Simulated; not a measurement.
# V_C (site 1) in SiC (P6_3mc), charge −2, part 2 of 2

How does the lattice of SiC (P6_3mc) respond to V_C (site 1) at charge −2, and which states lie at the filling edge? The model is a cell of 108 host atoms with 1 C taken out.

Plane-wave PAW DFT, r2SCAN; relaxation and single points of a defect supercell at fixed charge in a uniform background.

So far: The structure; Relaxation, r2SCAN.

## (3) Single point on the relaxed structure

Level of this step: plane-wave PAW DFT, r2SCAN; single point of a charged defect supercell on the structure relaxed with r2SCAN; PAW set soft_1.

The relaxed structure is kept and the sampling changed to a 2×2×2 shifted mesh. This run also reports how far each state near the gap is spread.

The sampling is now a 2×2×2 shifted mesh.

Contents of qm2.point/input.yaml:

```yaml
crystal:
  checkpoint: "../qm2.relax.run"
  host: checkpoint
total_charge: -2
basis:
  ecutwfc: 500
  xc_grid: 2
hamiltonian:
  xc: r2scan
  pseudopotentials: { kind: paw, paw: { folder: soft_1 } }
kpoints:
  mp_grid: { grid: [2, 2, 2], shift: [0.5, 0.5, 0.5] }
scf:
  occupations: { method: fermi_dirac, width: 0.01 }
  max_iter: 80
output:
  forces: true
  eigenvalues: true
  charged_corrections:
    epsilon: [7.09, 7.09, 7.35]
    static_epsilon: [10.43, 10.43, 10.95]
    defect_position: [0.555556, 0.444444, 0.541528]
  eigenstates: { localisation: true }
  populations: true
  band_densities: [{ bands: [v1, v1] }, { bands: [c1, c1] }]
  write_density: true
  write_potential: true
  volumetric_format: npy
checkpoint:
  read: "../qm2.relax.run"
  write: "../qm2.point.run"
  compress: false
  write_wavefunctions: false
  write_every: 100000
```

On the command line:

```bash
dft run input.yaml --threads 4 --pin off --max-ram 15073MiB --backend cpu --events-out ev --progress --plain --runs-dir out
```

Numbers of over 12 decimals in the logs are rounded to 6 here.

Log:

```text
[...]
crystal.checkpoint: the structure is that of <dir>, a `relax` run, at its step 17: its result, under r2scan at a charge of -2 e; 107 atoms read, 0 with a starting moment; crystal.structure_sha256 for this input is
[...]
Crystal: 107 atoms, lattice volume = 1167.076 Å³
Basis set: ecut = 500 eV, 29623 PW (Γ), exchange–correlation on 144×144×240 points (8 copies of the dense FFT grid, shifted against one another)
Bands: 322, of which v1, the nominal top of the filled ones, is band 215 counted from 1 (214 counted from 0)
Symmetry: 1 space group operations
[...]
k-points: 4 of 8 (time reversal used)
[...]
SCF iter   7: F=-47851.745293 eV  HF=-47851.745293 eV  |F-HF|=8.22e-10  |Δ(HF+E_count)|=   4.94e-8  Δρ=8.03e-7  dr2=7.98e-9  dr2_τ=6.70e-10  ethr=2.33e-11  ⟨swp⟩=13.8  Hψ=8624  notcnv=0
SCF 1 converged in 7 iterations: F = -47851.745293 eV  dr2 = 7.98e-9
[...]
SCF converged after 7 iterations
Free energy (F): -47851.745293 eV
[...]
Internal energy: -47851.745293 eV  (E = F + TS)
E sigma→0 (E₀):  -47851.745293 eV
Fermi energy:    11.067282 eV
[...]
--- Forces (eV/Å), atoms counted from 1 ---
  atom   1  Si     0.03665325    -0.01818298     0.03436648
  atom   2  Si    -0.02647519     0.04554226     0.01878799
  [... 42 atoms left out ...]
  atom  45  C     -0.01189902    -0.00463801    -0.03242636
  [... 1 atom left out ...]
  atom  47  C     -0.01465588     0.01716943     0.01241538
  [... 3 atoms left out ...]
  atom  51  Si    -0.07762175     0.03536667     0.00206784
  [... 1 atom left out ...]
  atom  53  Si    -0.09310678    -0.08265176     0.01304839
  [... 2 atoms left out ...]
  atom  56  C      0.03435879    -0.05753711    -0.06309622
  [... 13 atoms left out ...]
  atom  70  C     -0.08951584    -0.00702084    -0.02032593
  [... 17 atoms left out ...]
  atom  88  Si     0.04932769    -0.05480066    -0.03640497
  [... 3 atoms left out ...]
  atom  92  C      0.04288169     0.03037691     0.01480018
  [... 7 atoms left out ...]
  atom 100  Si     0.06095367     0.15397037     0.05079647
  [... 2 atoms left out ...]
  atom 103  C      0.08705193    -0.05699019    -0.03024294
  [... 4 atoms left out ...]
  max |Σ_I F_I| component: 6.09e-2 eV/Å
[...]
F Makov-Payne    = n/a  (the rows are of the electrons' constant alone; dft place-levels tells what screens the charge)
[...]
--- Band table (eV) ---
[...]
[... further k-points left out ...]
--- Löwdin populations: 107 sites ---
  site symbol       q [e]
     0     Si      2.9764
     1     Si      2.9816
  [... 42 atoms left out ...]
    44      C      4.9291
  [... 1 atom left out ...]
    46      C      4.9262
  [... 3 atoms left out ...]
    50     Si      3.4055
  [... 1 atom left out ...]
    52     Si      3.4598
  [... 2 atoms left out ...]
    55      C      4.9289
  [... 13 atoms left out ...]
    69      C      4.9412
  [... 17 atoms left out ...]
    87     Si      3.4615
  [... 3 atoms left out ...]
    91      C      4.9384
  [... 7 atoms left out ...]
    99     Si      3.4150
  [... 2 atoms left out ...]
   102      C      4.9317
  [... 4 atoms left out ...]
  spilling = 0.010297 (of n_electrons = 430.000000)
--- Band densities, each state counted as filled ---
  window                                       electrons  max residual (eV)  cut levels
  bands: [v1, v1]                               2.000000             3.2e-9           0
  bands: [c1, c1]                               2.000000             2.1e-4           0
```

The job ended after 2.8 min (4 threads of Arm Neoverse V2, shared host; peak memory 8.3 GiB).

The column dr2 measures how far the density is from self-consistency, as an energy; F and HF (Harris–Foulkes) agree once it is small.

Under r2SCAN at a 2×2×2 shifted mesh the largest force component on this structure is 0.15 eV/Å, so it isn't at rest in these settings.

From eigenstates.tsv, first k-point; energies on the run's zero. The participation number counts the atoms that a state is spread over, of 107; bands count from 0.

```
spin  band  energy (eV)  occupation  participation  largest share on  share
both   209        8.244        2.00           62.0               C57   0.05
both   210        8.274        2.00           73.8               C70   0.03
both   211        8.363        2.00           54.5               C11   0.04
both   212        8.454        2.00           76.1              C106   0.02
both   213       10.264        2.00           12.1              Si53   0.18
both   214       10.504        2.00           12.4              Si88   0.20
both   215       11.443        0.00           63.6              Si53   0.05
both   216       11.559        0.00           72.5              Si40   0.02
both   217       11.681        0.00           71.6              Si51   0.04
both   218       11.909        0.00           62.0              Si51   0.04
both   219       12.077        0.00           79.0             Si100   0.04
```

Under r2SCAN at the first k-point of a 2×2×2 shifted mesh, the highest filled state is spread over 12 of 107 atoms, and the lowest empty one, 0.94 eV above it, is spread over 64 of 107 atoms.

Löwdin populations of the atoms near the centre, and their excess over far atoms of the same element, which can also hold differences between inequivalent host sites (the log counts sites from 0):

```
 atom  distance from the centre (Å)  electrons  excess
 Si51                          1.69      3.406   0.418
Si100                          1.71      3.415   0.428
 Si53                          1.78      3.460   0.473
 Si88                          1.82      3.462   0.474
  C45                          3.07      4.929  -0.028
 C103                          3.07      4.932  -0.025
  C92                          3.09      4.938  -0.018
  C56                          3.09      4.929  -0.028
```

Smooth density of the highest filled band in the ac plane at fractional y = 0.444, through the centre, with atoms of Si and C within 0.45 Å of it.

Values in Å⁻³, 13 rows by 16 columns, each cell a mean:
```
0.000 0.000 0.000 0.000 0.000 0.000 0.000 0.000 0.000 0.000 0.000 0.000 0.000 0.000 0.000 0.000
0.000 0.000 0.000 0.000 0.000 0.000 0.000 0.000 0.000 0.000 0.000 0.000 0.000 0.000 0.000 0.000
0.000 0.000 0.000 0.000 0.001 0.001 0.000 0.000 0.001 0.000 0.000 0.000 0.001 0.001 0.000 0.000
0.001 0.000 0.000 0.001 0.001 0.001 0.003 0.004 0.004 0.003 0.004 0.004 0.001 0.001 0.001 0.000
0.001 0.000 0.000 0.001 0.001 0.002 0.011 0.026 0.020 0.008 0.003 0.002 0.001 0.001 0.000 0.001
0.006 0.006 0.011 0.013 0.022 0.005 0.031 0.054 0.031 0.011 0.017 0.012 0.003 0.016 0.011 0.013
0.006 0.009 0.010 0.007 0.013 0.003 0.013 0.022 0.013 0.031 0.070 0.049 0.007 0.011 0.009 0.008
0.000 0.001 0.000 0.000 0.001 0.001 0.002 0.001 0.003 0.007 0.009 0.006 0.001 0.001 0.001 0.000
0.000 0.000 0.001 0.000 0.001 0.001 0.001 0.001 0.001 0.001 0.003 0.001 0.001 0.001 0.000 0.001
0.000 0.000 0.001 0.002 0.001 0.000 0.000 0.000 0.000 0.000 0.000 0.000 0.000 0.001 0.001 0.001
0.000 0.000 0.000 0.001 0.001 0.000 0.000 0.000 0.000 0.001 0.000 0.000 0.000 0.001 0.001 0.001
0.000 0.000 0.000 0.000 0.000 0.000 0.000 0.000 0.000 0.000 0.000 0.000 0.000 0.000 0.000 0.000
0.000 0.000 0.000 0.000 0.000 0.000 0.000 0.000 0.000 0.000 0.000 0.000 0.000 0.000 0.000 0.000
```
Columns run along a (9.4 Å), rows up along c (15.3 Å). Atoms in or near the plane, at fractional coordinates: Si at (0.22, 0.34), Si at (0.22, 0.67), C at (0.22, 0.21), C at (0.22, 0.54), Si at (0.56, 0.33), Si at (0.55, 0.65), C at (0.56, 0.21), Si at (0.89, 0.33), Si at (0.89, 0.66), C at (0.89, 0.21), C at (0.89, 0.54).

Smooth density of the lowest empty band in the ac plane at fractional y = 0.444, through the centre, with atoms of Si and C within 0.45 Å of it.

Ten steps, logarithmic in the rise over the least value, from '_' (0.01 × 1e-2 Å⁻³) to '@' (2.10 × 1e-2 Å⁻³), each cell a mean:
```
++--==++****++++++----++**######**++----++****####**
==::..--==========--::--==++++++++==--::--==++++++++
..........................::::::..............::....
..::::............::----::..____....::::::::::......
::....::----------::::::::::::::::::::--======----::
..__..::--====--::..____..::--------....::========--
______..::====--::______..::==========::::--====--::
::::::........::::::::----------------::....::::::::
========--..::--======++****##%%%%##++==::....::====
==++====--::----------==++##%%@@@@@@%%**--..--::::--
++**++++******++::==**##**==++##%%@@%%##--++##******
******++++++++==--##@@@@@@%%++--**%%%%##--**%%%%##**
++++==::__::::..--**%%@@@@%%##====**##**========--==
====::..::------::--==********==----======----------
--....--==++++====--::::--==++++==--::..::==++++++==
....::====------::::::--==----------::::======----::
------====--::--==--====++==::::------==++++==::--==
----========--==============--::----====++++==--==--
::::--==********++==----++**++==--::----==++++****++
++++++====++****++++==::==######++++++++----++####**
######++--..--==++****++==----==++**####++--..--==**
++**++==::__..--======--::____::==++**++==::____::==
--------::::----====::::::------========--::------==
++--==****++++++++==--++**********++--==++**********
```
Columns run along a (9.4 Å), rows up along c (15.3 Å). Atoms in or near the plane, at fractional coordinates: Si at (0.22, 0.34), Si at (0.22, 0.67), C at (0.22, 0.21), C at (0.22, 0.54), Si at (0.56, 0.33), Si at (0.55, 0.65), C at (0.56, 0.21), Si at (0.89, 0.33), Si at (0.89, 0.66), C at (0.89, 0.21), C at (0.89, 0.54).

Valence density in the ac plane at fractional y = 0.444, through the centre, with atoms of Si and C within 0.45 Å of it. It is the smooth field of the valence electrons, not physical close to the nuclei.

Ten even steps from '_' (0.0 e/Å³) to '@' (1.6 e/Å³), each cell a mean:
```
........__________......__________........__________
......____________......____________....____________
::----..________..::--::..________..----::________..
--==--::________::--==--..______..::====::..______..
........________........__________........__________
......____________....______________....____________
::::::::........::::::......____....::::::..........
::::::::::____..::::::::::......::::::::::::..__..::
..__........................__......____............
______..--++++--..____..::::....__________::==++==..
......--**@@@@##--............________..::++@@@@%%==
::..::--**%%%%**--........____....::::::::++##%%##==
..................______________....................
__....______________..____________......____________
::::::::........::::::::............::::............
::::::::::____..::::::::::..__..::::::::::::..__..::
..____..............__..............................
______..--++++--..______..--++++::..______::==++==::
......::**@@@@##--......==%%@@@@++::....::++@@@@%%==
::....--**%%%%**--::..::==##%%%%++--....::++%%%%##==
....................................................
......____________......____________....____________
::----..________..::--::..________..----::________..
--==--::________..--==--..______..::====::..______..
```
Columns run along a (9.4 Å), rows up along c (15.3 Å). Atoms in or near the plane, at fractional coordinates: Si at (0.22, 0.34), Si at (0.22, 0.67), C at (0.22, 0.21), C at (0.22, 0.54), Si at (0.56, 0.33), Si at (0.55, 0.65), C at (0.56, 0.21), Si at (0.89, 0.33), Si at (0.89, 0.66), C at (0.89, 0.21), C at (0.89, 0.54).

From the caveats of place-levels on the r2SCAN run of this state at a 2×2×2 shifted mesh, each cut to its opening words:

- charge −2: it parts from the run at its places by a charge that spreads by about 1.5 Å along one vector (1.4 Å or more is wide), by its potential at epsilon [7.09, 7.09, [...]
- charge −2: its sublattices stand up to 0.0382 Å off the host's, which by the two runs' forces adds about -0.01 eV to its energy against the host's, and moves the band [...]

## (4) Outcome

| Quantity | Value |
| --- | --- |
| charge | −2 |
| total moment | none, the run has no spin polarisation |
| energy over the lowest state of this charge, uncorrected | 0.04 eV |
| energy gained in the first finished relaxation of this state as set up | 4.11 eV, from the randomly displaced start |
| largest displacement from the ideal sites | 0.32 Å |
| atoms nearest to the centre | Si 1.69, Si 1.71, Si 1.78, Si 1.82, C 3.07, C 3.07, C 3.09, C 3.09, C 3.10, C 3.11, C 3.12 Å |
| highest filled state at the first k-point | spread over 12 of 107 atoms |
| lowest empty state at the first k-point | 0.94 eV above it, spread over 64 of 107 atoms |

**Reading.** At charge −2 the cell relaxes by 4.11 eV from its start (a figure that depends in part on that start) in its first finished relaxation; after the last one (r2SCAN) atoms stand up to 0.32 Å from the ideal sites; at the first k-point the highest filled state is spread over 12 of 107 atoms and the lowest empty one lies 0.94 eV above it. place-levels (r2SCAN) holds charge −2 at 2 μB (lowest) and 0 μB (0.05 eV over the lowest), and puts (−1/−2) at 2.65 eV (with band filling) above the valence top, with a gap of 2.37 eV. Another run of this charge, with another spin or start, lies 0.04 eV lower under r2SCAN at a 2×2×2 shifted mesh, a margin that sampling or further relaxation can turn. The energy fell by 4.114 eV from the randomly displaced start; against the sites as typed, Si51 ends farthest off, by 0.32 Å. Keep in mind: r2SCAN makes the gap too small and tends to spread out bound carriers; force components of up to 0.15 eV/Å remain in a run at the final settings.

[Logs are printed without paths, hosts, clocks, repeated set-up lines and the standing remarks that a program may print on its own settings, such as how far it seeks lower states.]

[Hosts, paths, dates, database ids (printed as entryN), source tags and the programs' standing remarks are cut or masked in the printed files.]

[A defect's name tells the site on which it was built; relaxed atoms can leave that site.]

[For some hosts the program warned that the k-mesh of the response run may be too coarse for force constants and the static dielectric constant; such warnings are not shown here.]
